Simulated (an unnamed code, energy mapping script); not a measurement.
# EuGe3Ir: J from the energies of magnetic orders

Aim: the exchange couplings of EuGe3Ir from the energies of a few collinear orders, and the ordering temperature that they give.

Method: PBEsol with U on Eu f by linear response, ortho-atomic projectors; plane waves, U on orthogonalised atomic orbitals unless named otherwise, collinear spin, no spin–orbit coupling, in the unnamed code.

**Measured values to reproduce.**

For EuIrGe3, tetragonal BaNiSn3-type (In-flux-grown single crystal), “Magnetic properties and complex magnetic phase diagram in non centrosymmetric EuRhGe3 and EuIrGe3 single crystals” (2015, arxiv:1503.00936) gives, by magnetic susceptibility at 0.1 T: ordering temperature (TN1, paramagnetic to amplitude-modulated AFM) 12.4 K [measured in 0.1 T; upper transition, into the incommensurate amplitude-modulated phase …].

### 1. Set-up

Symmetry: I4mm, No. 107, tetragonal system. The conventional cell has a = 4.472 Å, b = 4.472 Å, c = 10.135 Å, α = 90.00°, β = 90.00°, γ = 90.00°. Eu has 12 Ge at 3.28 to 3.42 Å and 5 Ir at 3.52 Å nearest. Nearest to Ge lie 2 Ir at 2.47 Å and 6 Ge at 2.77 to 3.16 Å and 4 Eu at 3.34 to 3.42 Å. Ge has 1 Ir at 2.40 Å and 4 Ge at 2.77 Å and 4 Eu at 3.28 Å nearest. Nearest to Ir lie 5 Ge at 2.40 to 2.47 Å and 5 Eu at 3.52 Å. Farther neighbours are not listed.

The cell comes from a database of computed structures, and need not be the one that the compound takes in experiment.

With a computed U no number in the result is fitted to experiment, though U carries the errors of its own one-shot run.

### 2. U by linear response

A small shift of the shell's potential moves charge, once with all else frozen (χ₀) and once with the crystal screening it (χ); U is the difference of their inverses, taken as matrices. The response is summed over a mesh of wavevectors, so that a shifted site feels less of its own images.

input.yaml reads:

```yaml
crystal:
  lattice:
    - [2.236154, -2.236154, -5.067373]
    - [2.236154, -2.236154, 5.067373]
    - [-4.472308, -4.472308, 0.0]
  atoms:
    - { symbol: Eu, position: [0.499649, 0.500351, 0.5], spin: 7.0 }
    - { symbol: Eu, position: [0.999649, 0.000351, 0.0], spin: -7.0 }
    - { symbol: Ge, position: [0.504924, 0.995076, 0.25] }
    - { symbol: Ge, position: [0.004924, 0.495076, 0.75] }
    - { symbol: Ge, position: [0.004924, 0.495076, 0.25] }
    - { symbol: Ge, position: [0.504924, 0.995076, 0.75] }
    - { symbol: Ge, position: [0.915619, 0.084381, 0.5] }
    - { symbol: Ge, position: [0.415619, 0.584381, 0.0] }
    - { symbol: Ir, position: [0.152284, 0.847716, 0.5] }
    - { symbol: Ir, position: [0.652284, 0.347716, 0.0] }
magnetization:
  spin_polarized: true
kpoints:
  mp_grid: { grid: [4, 4, 4] }
hamiltonian:
  xc: pbesol
  hubbard:
    sites: [{ species: Eu, l: f, u_eff: linear-response }]
    projectors: ortho-atomic
    lr: { qmesh: [2, 2, 1], qmesh_shift: [0.5, 0.5, 0.5] }
scf:
  occupations: { method: fermi_dirac, width: 0.1 }
output:
  eigenvalues: true
```

Started as:

```
$ dft run input.yaml --threads 8 --pin off --max-ram 61440MiB --backend cuda --events-out ev --progress --plain --runs-dir out --max-vram 78GiB
```

Numbers of over 12 decimals in the logs are rounded to 6 here.

Output:

```text
Engine: dft, aarch64-unknown-linux-gnu
Pseudopotentials: kind: paw
Pseudopotential: Eu, paw, valence charge 17, recommended cutoff 420 eV (normal), Eu.paw
Pseudopotential: Ge, paw, valence charge 14, recommended cutoff 420 eV (normal), Ge.paw
Pseudopotential: Ir, paw, valence charge 17, recommended cutoff 420 eV (normal), Ir.paw
Functional definition: PBEsol
  exchange = pbesol_x
  correlation = pbesol_c
davidson cushion auto → off  (block headroom 24 ≥ Hubbard manifold empty extent 8; pin scf.eigensolver.cushion to override)
LR-U cycle 1: input U_eff = [0.000, 0.000] eV
[...]
Crystal: 10 atoms, lattice volume = 202.711 Å³
Basis set: ecut = 420 eV, 3943 PW (Γ)
Bands: 100, of which v1, the nominal top of the filled ones, is band 76 counted from 1 (75 counted from 0)
Symmetry: 4 space group operations
Space group: Amm2 (ITA 38), of the structure as read, at distance tolerance 5.9e-5 Å
Magnetic group: BNS 38.194 (UNI 292), of the structure as read, at distance tolerance 5.9e-5 Å
k-points: 21 of 64 (time reversal used)
Non-local potential: Eu, projectors of the file, l = 0: 3, l = 1: 2, l = 2: 2, l = 3: 3
Non-local potential: Ge, projectors of the file, l = 0: 2, l = 1: 2, l = 2: 3, l = 3: 1
Non-local potential: Ir, projectors of the file, l = 0: 3, l = 1: 2, l = 2: 2, l = 3: 1
PAW form: soft (Blöchl's): semilocal exchange-correlation on the pseudo side does not see the compensation charge
PAW frozen core: Eu, regenerated for the run's functional, and the local potential with it (the file was generated under x = pbe(κ = 0.804, μ = 0.219515), c = pbe(β = 0.066725))
PAW frozen core: Ge, regenerated for the run's functional, and the local potential with it (the file was generated under x = pbe(κ = 0.804, μ = 0.219515), c = pbe(β = 0.066725))
PAW frozen core: Ir, regenerated for the run's functional, and the local potential with it (the file was generated under x = pbe(κ = 0.804, μ = 0.219515), c = pbe(β = 0.066725))
PAW one-centre angular grid: Eu, 590 points (default); XC on 64 Gauss nodes
PAW one-centre angular grid: Ge, 590 points (default); XC on 64 Gauss nodes
PAW one-centre angular grid: Ir, 590 points (default); XC on 64 Gauss nodes
Initial density: superposition of atomic densities (chi_scale 0.1, normalization cell)
Starting moments: Σ|m| = 14 μB on 2 of 10 sites
Starting magnetic order: antiferromagnet; a translation exchanges its spin sublattices: spin-degenerate at every k-point
Initial wavefunctions: pseudopotential atomic-orbital guess
[...]
Functional: x = pbesol(κ = 0.804, μ = 0.123457), c = pbesol(β = 0.046)
the translation (0.5, 0.5, 0.5) carries every atom to within crystal.symmetry.tolerance of an atom of its element with the starting moment reversed, but both spin channels are solved: the dense algebra is the device's
iter 1 solved again at ethr=5.83e-3 eV; its pass at ethr=1.00e-1 eV (dr2=8.87e0 eV) is discarded
SCF iter   1: F=—  HF=-66451.133319 eV  |F-HF|=—  |Δ(HF+E_count)|=         —  Δρ=1.78e-1 (↑1.78e-1 ↓1.78e-1)  dr2=8.73e0  dr2_m=5.72e1  M=-0.000 μB ∫|m|=14.696 μB  β_m=1.00  ethr=5.83e-3  ⟨swp⟩=3.2  Hψ=19320  notcnv=0
preconditioner: auto → Kerker (q_TF=auto, 2.600 Å⁻¹)  [metal: Δε(μ)=0.099 eV  Ē_g=16.953 eV  σ=0.100 eV  W_gap=0.24  n_scr=66 (ndim 8)  ℏωp=30.0 eV  f_vac=0.000  D(μ)=3.21/eV (n_scr^D=20)]
spin=Collinear: Kerker preconditioning applied to the charge; magnetization (m = ρ↑ − ρ↓) channel mixes plain (no charge-response kernel on spin).
SCF iter   2: F=—  HF=-66437.361938 eV  |F-HF|=—  |Δ(HF+E_count)|=    1.38e1  Δρ=1.87e-2 (↑1.87e-2 ↓1.82e-2)  dr2=4.13e0  dr2_m=5.61e-2  M=-0.001 μB ∫|m|=13.476 μB  β_m=0.30  ethr=5.75e-3  ⟨swp⟩=5.0  Hψ=10565  notcnv=0  defer=7
[...]
SCF iter  14: F=—  HF=-66454.460633 eV  |F-HF|=—  |Δ(HF+E_count)|=   3.47e-3  Δρ=1.15e-4 (↑1.15e-4 ↓1.07e-4)  dr2=2.74e-5  dr2_m=1.88e-5  M=-0.001 μB ∫|m|=13.813 μB  β_m=0.30  ethr=1.09e-7  ⟨swp⟩=3.0  Hψ=7821  notcnv=0
Mixer restart at iter 14: flushing history
spin-set hold released at iteration 14 (site moments contracting): the magnetisation degrees of freedom join the quasi-Newton model from the next iteration; the mixer history was flushed
[...]
SCF 1 converged in 29 iterations: F = -66454.464009 eV  dr2 = 7.62e-12
[...]
SCF 2 converged in 13 iterations: F = -66453.353213 eV  dr2 = 9.19e-8
SCF converged after 13 iterations
[...]
E_nonlocal   = 3636.080330
  E_hartree    = 8517.909989
  E_xc         = -1335.381995
  E_vxc        = -1393.475853  (∫ρ·V_xc dr)
  E_hubbard    = 0.470546  (on-site DFT+U / exact-exchange correction)
  E_vhub       = -50.063782  (the Hubbard potential's part of the band-sum identity)
  E_paw        = -42630.618585  (= ΣΔE_a)
  E_vpaw       = -2798.360668  (= ΣTr[D̂ρ^β])
  E_aug_tail   = 0.002104  (compensation charges beyond the density's cutoff)
  E_ewald      = -17201.123594
  E_core_change = 7.211849  (= ΣΔE_core)
  E_smearing   = -0.092560  (= −TS)
  E_closure    = -0.000000  (closes the sum)
  Σ components = -66453.353213   (vs F -66453.353213, Δ=0.00e0)
--- Band table (eV; the first three rows and the last of 42) ---
  k-point 0 ↑: bands = ["-78.7470", "-78.7425", "-35.6532", "-35.6500", "-35.6497", "-35.6486", "-35.6433", "-35.6421", "-26.8515", "-23.7397", "-11.3775", "-11.3655", "-11.3649", "-11.3627", "-11.3455", "-11.3430", "-11.3428", "-11.3416", "-11.3325", "-11.3132", "-11.3130", "-11.2785", "-11.2645", "-11.2626", "-11.2566", "-11.2449", "-11.2337", "-11.2334", "-11.2334", "-11.2313", "-11.2285", "-11.2285", "-11.2056",  [...]
  k-point 1 ↑: bands = ["-78.7470", "-78.7425", "-35.6532", "-35.6500", "-35.6496", "-35.6488", "-35.6434", "-35.6421", "-26.8514", "-23.7397", "-11.3760", "-11.3675", "-11.3617", "-11.3557", "-11.3456", "-11.3452", "-11.3426", "-11.3403", "-11.3325", "-11.3206", "-11.3058", "-11.2742", "-11.2700", "-11.2597", "-11.2539", "-11.2516", "-11.2364", "-11.2357", "-11.2338", "-11.2336", "-11.2306", "-11.2273", "-11.2046",  [...]
  k-point 2 ↑: bands = ["-78.7470", "-78.7425", "-35.6532", "-35.6499", "-35.6493", "-35.6491", "-35.6434", "-35.6421", "-26.8514", "-23.7396", "-11.3724", "-11.3722", "-11.3533", "-11.3533", "-11.3442", "-11.3441", "-11.3383", "-11.3381", "-11.3351", "-11.3351", "-11.2879", "-11.2879", "-11.2639", "-11.2638", "-11.2482", "-11.2482", "-11.2460", "-11.2460", "-11.2339", "-11.2339", "-11.2281", "-11.2280", "-11.2007",  [...]
  k-point 20 ↓: bands = ["-78.7470", "-78.7425", "-35.6532", "-35.6499", "-35.6493", "-35.6491", "-35.6434", "-35.6422", "-26.8513", "-23.7395", "-11.3735", "-11.3734", "-11.3528", "-11.3528", "-11.3443", "-11.3442", "-11.3380", "-11.3379", "-11.3352", "-11.3351", "-11.2881", "-11.2881", "-11.2638", "-11.2636", "-11.2482", "-11.2482", "-11.2426", "-11.2426", "-11.2338", "-11.2337", "-11.2282", "-11.2281", "-11.2015", [...]
Occupation matrices written to <dir>
```

Wall time 22 s (1 × NVIDIA GB200 with 8 threads of Arm Neoverse V2, shared host); peak memory 3.7 GiB.

The response of each shell:

```csv
site,electrons,χ₀ (1/eV),χ (1/eV),U (eV)
Eu1,6.731,-1.411,-0.1243,7.33
Eu2,6.731,-1.411,-0.1243,7.33
```

For Eu1 the on-site elements alone give 1/χ₀ − 1/χ = 7.33 eV, the inverses of the full matrices 7.33 eV, and the program reports 7.33 eV. The state, moments and gap printed next belong to the closing SCF at this U.

The mean over each element's sites is typed into the runs below, where the first set of runs used U = 6 eV on Eu f, ortho-atomic projectors.

### 3. Parallel start in cell A (10 atoms)

Each cell gets its own parallel run on the same mesh, so that most of the mesh error cancels in the differences.

input.yaml reads:

```yaml
crystal:
  lattice:
    - [2.236154, -2.236154, -5.067373]
    - [2.236154, -2.236154, 5.067373]
    - [-4.472308, -4.472308, 0.0]
  atoms:
    - { symbol: Eu, position: [0.499649, 0.500351, 0.5], spin: 7.0 }
    - { symbol: Eu, position: [0.999649, 0.000351, 0.0], spin: 7.0 }
    - { symbol: Ge, position: [0.504924, 0.995076, 0.25] }
    - { symbol: Ge, position: [0.004924, 0.495076, 0.75] }
    - { symbol: Ge, position: [0.004924, 0.495076, 0.25] }
    - { symbol: Ge, position: [0.504924, 0.995076, 0.75] }
    - { symbol: Ge, position: [0.915619, 0.084381, 0.5] }
    - { symbol: Ge, position: [0.415619, 0.584381, 0.0] }
    - { symbol: Ir, position: [0.152284, 0.847716, 0.5] }
    - { symbol: Ir, position: [0.652284, 0.347716, 0.0] }
magnetization:
  spin_polarized: true
kpoints:
  mp_grid: { grid: [8, 8, 7] }
hamiltonian:
  xc: pbesol
  hubbard:
    sites:
      - { species: Eu, l: f, u_eff: 7.33 }
      - { site: 0, l: f, u_eff: 7.33, starting_ns: [{ spin: up, occupation_matrix: eu1_major }, { spin: down, occupation_matrix: eu1_minor }] }
      - { site: 1, l: f, u_eff: 7.33, starting_ns: [{ spin: up, occupation_matrix: eu1_major }, { spin: down, occupation_matrix: eu1_minor }] }
    projectors: ortho-atomic
    occupation_matrices:
      eu1_major:
        matrix:
          - [0.99, 0.0, 0.0, 0.0, 0.0, 0.0, 0.0]
          - [0.0, 0.993, 0.0, 0.0, 0.0, -0.002, 0.0]
          - [0.0, 0.0, 0.993, 0.0, 0.0, 0.0, 0.002]
          - [0.0, 0.0, 0.0, 0.993, 0.0, 0.0, 0.0]
          - [0.0, 0.0, 0.0, 0.0, 0.989, 0.0, 0.0]
          - [0.0, -0.002, 0.0, 0.0, 0.0, 0.993, 0.0]
          - [0.0, 0.0, 0.002, 0.0, 0.0, 0.0, 0.993]
      eu1_minor:
        matrix:
          - [0.001, 0.0, 0.0, 0.0, 0.0, 0.0, 0.0]
          - [0.0, 0.001, 0.0, 0.0, 0.0, 0.0, 0.0]
          - [0.0, 0.0, 0.001, 0.0, 0.0, 0.0, 0.0]
          - [0.0, 0.0, 0.0, 0.002, 0.0, 0.0, 0.0]
          - [0.0, 0.0, 0.0, 0.0, 0.001, 0.0, 0.0]
          - [0.0, 0.0, 0.0, 0.0, 0.0, 0.001, 0.0]
          - [0.0, 0.0, 0.0, 0.0, 0.0, 0.0, 0.001]
scf:
  occupations: { method: fermi_dirac, width: 0.1 }
output:
  eigenvalues: true
```

Output:

```text
[...]
Crystal: 10 atoms, lattice volume = 202.711 Å³
Basis set: ecut = 420 eV, 3943 PW (Γ)
Bands: 100, of which v1, the nominal top of the filled ones, is band 76 counted from 1 (75 counted from 0)
Symmetry: 8 space group operations
[...]
k-points: 84 of 448 (time reversal used)
[...]
Starting moments: Σ|m| = 14 μB on 2 of 10 sites
[...]
SCF iter   1: F=—  HF=-66450.793019 eV  |F-HF|=—  |Δ(HF+E_count)|=         —  Δρ=2.05e-1 (↑2.05e-1 ↓1.55e-1)  dr2=9.48e0  dr2_m=5.96e1  M=14.503 μB ∫|m|=14.885 μB  β_m=1.00  ethr=3.10e-3  ⟨swp⟩=5.9  Hψ=55287  notcnv=0  defer=28
[...]
SCF iter   2: F=—  HF=-66436.034837 eV  |F-HF|=—  |Δ(HF+E_count)|=    1.48e1  Δρ=3.93e-2 (↑3.93e-2 ↓1.86e-2)  dr2=3.15e0  dr2_m=1.18e0  M=14.140 μB ∫|m|=14.552 μB  β_m=1.00  ethr=3.10e-3  ⟨swp⟩=3.0  Hψ=40630  notcnv=0  defer=1501
[...]
SCF iter   5: F=—  HF=-66450.548895 eV  |F-HF|=—  |Δ(HF+E_count)|=    4.24e0  Δρ=4.42e-3 (↑2.36e-3 ↓4.42e-3)  dr2=2.48e-2  dr2_m=1.76e-2  M=14.000 μB ∫|m|=14.340 μB  β_m=0.30  ethr=3.80e-5  ⟨swp⟩=2.5  Hψ=32367  notcnv=0  defer=1580
[...]
SCF iter   7: F=—  HF=-66453.327348 eV  |F-HF|=—  |Δ(HF+E_count)|=    1.35e0  Δρ=1.80e-3 (↑1.80e-3 ↓1.29e-3)  dr2=1.50e-3  dr2_m=4.23e-3  M=13.985 μB ∫|m|=14.305 μB  β_m=0.79  ethr=9.24e-6  ⟨swp⟩=3.2  Hψ=37135  notcnv=0  defer=1580
[...]
SCF 1 converged in 13 iterations: F = -66453.331024 eV  dr2 = 8.42e-8
[...]
SCF converged after 13 iterations
[...]
--- Specified on-site occupations, and those of the state reported ---
  electrons in the specified blocks: 13.9040 specified, 13.9078 found
  site 1 (l=f) ↑: largest change of an orbital's occupation 0.0005; electrons 6.9440 specified, 6.9446 found; spectral distance 0.0006
[...]
site 0 (l=f) ↓: largest change of an orbital's occupation 0.0005; electrons 0.0080 specified, 0.0093 found; spectral distance 0.0009
[...]
--- Band table (eV; the first three rows and the last of 168) ---
[...]
Occupation matrices written to <dir>
```

Wall time 4.8 s (1 × NVIDIA GB200 with 8 threads); peak memory 1.7 GiB; 26 s of CPU time.

Spin moment in the sphere by atom:

```
atom  spin moment in the sphere (μB)
 Eu1                            6.92
 Eu2                            6.92
 Ge3                           -0.01
 Ge4                           -0.01
 Ge5                           -0.01
 Ge6                           -0.01
 Ge7                           -0.01
 Ge8                           -0.01
 Ir9                           -0.03
Ir10                           -0.03
```

The run ends ferromagnetic.

### 4. Compensated +− start in cell A (10 atoms)

This order reverses 4 of the 4 neighbours at 4.47 Å, 4 of the 8 neighbours at 5.97 Å and 0 of the 4 neighbours at 6.33 Å, counted for an average magnetic atom.

Changes to input.yaml since step 3:

```diff
@@ -7,3 +7,3 @@
     - { symbol: Eu, position: [0.499649, 0.500351, 0.5], spin: 7.0 }
-    - { symbol: Eu, position: [0.999649, 0.000351, 0.0], spin: 7.0 }
+    - { symbol: Eu, position: [0.999649, 0.000351, 0.0], spin: -7.0 }
     - { symbol: Ge, position: [0.504924, 0.995076, 0.25] }
@@ -26,3 +26,3 @@
       - { site: 0, l: f, u_eff: 7.33, starting_ns: [{ spin: up, occupation_matrix: eu1_major }, { spin: down, occupation_matrix: eu1_minor }] }
-      - { site: 1, l: f, u_eff: 7.33, starting_ns: [{ spin: up, occupation_matrix: eu1_major }, { spin: down, occupation_matrix: eu1_minor }] }
+      - { site: 1, l: f, u_eff: 7.33, starting_ns: [{ spin: up, occupation_matrix: eu1_minor }, { spin: down, occupation_matrix: eu1_major }] }
     projectors: ortho-atomic
```

Output:

```text
[...]
Crystal: 10 atoms, lattice volume = 202.711 Å³
Basis set: ecut = 420 eV, 3943 PW (Γ)
Bands: 100, of which v1, the nominal top of the filled ones, is band 76 counted from 1 (75 counted from 0)
Symmetry: 4 space group operations
[...]
k-points: 84 of 448 (time reversal used)
[...]
Starting moments: Σ|m| = 14 μB on 2 of 10 sites
[...]
SCF iter   1: F=—  HF=-66450.880802 eV  |F-HF|=—  |Δ(HF+E_count)|=         —  Δρ=1.82e-1 (↑1.82e-1 ↓1.82e-1)  dr2=9.49e0  dr2_m=5.96e1  M=-0.000 μB ∫|m|=14.853 μB  β_m=1.00  ethr=3.10e-3  ⟨swp⟩=5.9  Hψ=57201  notcnv=0  defer=107
[...]
SCF iter   2: F=—  HF=-66436.039681 eV  |F-HF|=—  |Δ(HF+E_count)|=    1.48e1  Δρ=3.09e-2 (↑3.09e-2 ↓3.05e-2)  dr2=3.17e0  dr2_m=1.17e0  M=-0.002 μB ∫|m|=14.525 μB  β_m=1.00  ethr=3.10e-3  ⟨swp⟩=3.0  Hψ=46064  notcnv=0  defer=1989
[...]
SCF iter   5: F=—  HF=-66450.559734 eV  |F-HF|=—  |Δ(HF+E_count)|=    4.23e0  Δρ=3.59e-3 (↑3.47e-3 ↓3.59e-3)  dr2=1.98e-2  dr2_m=1.83e-2  M=-0.000 μB ∫|m|=14.307 μB  β_m=0.30  ethr=4.21e-5  ⟨swp⟩=3.0  Hψ=31382  notcnv=0  defer=2114
[...]
SCF iter   6: F=—  HF=-66451.987806 eV  |F-HF|=—  |Δ(HF+E_count)|=    1.43e0  Δρ=3.67e-3 (↑3.57e-3 ↓3.67e-3)  dr2=1.31e-2  dr2_m=2.13e-2  M=-0.000 μB ∫|m|=14.296 μB  β_m=0.63  ethr=1.30e-5  ⟨swp⟩=2.7  Hψ=27643  notcnv=0  defer=2114
[...]
SCF 1 converged in 15 iterations: F = -66453.334339 eV  dr2 = 5.66e-9
[...]
SCF converged after 15 iterations
[...]
--- Specified on-site occupations, and those of the state reported ---
  electrons in the specified blocks: 13.9040 specified, 13.9075 found
[...]
--- Band table (eV; the first three rows and the last of 168) ---
[...]
Occupation matrices written to <dir>
```

Run time: 6.5 s. Hardware: 1 × NVIDIA GB200 with 8 threads; peak memory 1.7 GiB; 33 s of CPU time.

Spin moment in the sphere by atom:

| atom | spin moment in the sphere (μB) |
| --- | --- |
| Eu1 | 6.93 |
| Eu2 | -6.93 |
| Ge3 | 0.00 |
| Ge4 | 0.00 |
| Ge5 | 0.00 |
| Ge6 | 0.00 |
| Ge7 | 0.00 |
| Ge8 | 0.00 |
| Ir9 | -0.01 |
| Ir10 | 0.01 |

The run ends antiferromagnetic, 1.65 meV a magnetic atom below the parallel order of its cell (energies taken at zero occupation width, not the printed F).

(Continued in part 2 of 3.)

[Logs and program files are shortened in this print: banners, set-up blocks, solver, clock and traceback lines can be left out without a mark of their own.]

[Logs are printed without paths, hosts, clocks, repeated set-up lines and the standing remarks that a program may print on its own settings, such as how far it seeks lower states.]

[Hosts, paths, dates, database ids (printed as entryN), source tags and the programs' standing remarks are cut or masked in the printed files.]

[Where a cell is said to come from a database of computed structures, the database is the Materials Project.]
